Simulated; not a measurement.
Computed results, one entry a study.

### λ, α²F and ρ(T) of GeRh (Pnma)

It takes space group Pnma (No. 62, orthorhombic). The conventional cell has a = 5.631 Å, b = 3.327 Å, c = 6.362 Å, α = 90.00°, β = 90.00°, γ = 90.00°. Ge has 6 Rh at 2.46 to 2.55 Å nearest. Nearest to Rh lie 6 Ge at 2.46 to 2.55 Å. Farther neighbours are not listed.

```yaml
method: DFT PBEsol, scalar-relativistic, plane waves, PAW; PAW set soft_1
program: unnamed code
settings_of_one_run: cutoff 420 eV, 4×6×4 k-mesh, Methfessel-Paxton occupations, smearing width 0.2 eV, 12×16×8 scattering mesh, 2×2×1 q-mesh, PAW set soft 1
cost: 6 runs, 22 min in all on 8 threads of Arm Neoverse V1, shared host (the runs of this entry)
notes: The q mesh has one point along an axis, so branches along it are rough. The resistivity is not converged: the component that moves most changes by 10 % between the two finest meshes at 300 K. At 800 K the mean free path from ρℓ/ρ falls to about 0.94 nm in the direction where it is shortest, a few atomic spacings, where real metals begin to saturate below the Boltzmann values. In the run quoted no mode is imaginary at the wavevectors of the 2×2×1 mesh; wavevectors off that mesh are interpolated. The q mesh has a single point along one axis, so the branches along it come from the interpolation and are rough. Only scattering by harmonic phonons counts; impurities, grain boundaries and thermal expansion are left out.
run: PBEsol, q 2×2×1, k 4×6×4, scattering 12×16×8 (scattering mesh 12×16×8)
coupling_constant_lambda: 0.626
log_mean_phonon_energy_omega_log: 11.3 meV
states_at_the_fermi_level: 1.98 states/eV/spin/cell
resistivity_at_300_k: 111, 19.4, 70.9 μΩ cm (xx, yy, zz)
drude_plasma_energy: 2.50, 5.79, 3.31 eV (xx, yy, zz)
resistivity_times_mean_free_path: 30.6, 7.17, 19.8 × 10⁻¹⁶ Ω m² (xx, yy, zz)
hall_coefficient_at_300_k: 42, 30, 43 (field along x, y, z) × 10⁻¹¹ m³/C
change_between_its_two_finest_scattering_meshes: λ 11 %, resistivity at 300 K 10 %
time_of_that_run: 8.9 min
```

On the last rung that gave a resistivity at the base settings (q 2×2×1, k 4×6×4, scattering 12×16×8), GeRh (Pnma) has λ = 0.63 and a phonon-limited resistivity of 66.9 μΩ cm at 300 K. The Sommerfeld coefficient follows from γ = (π²/3) k_B² N(E_F)(1 + λ) with both spins counted, 3.80 with the factor and 2.34 without (mJ/(mol K²), run with scattering mesh 12×16×8).

[Logs are printed without paths, hosts, clocks, repeated set-up lines and the standing remarks that a program may print on its own settings, such as how far it seeks lower states.]

[Hosts, paths, dates, database ids (printed as entryN), source tags and the programs' standing remarks are cut or masked in the printed files.]
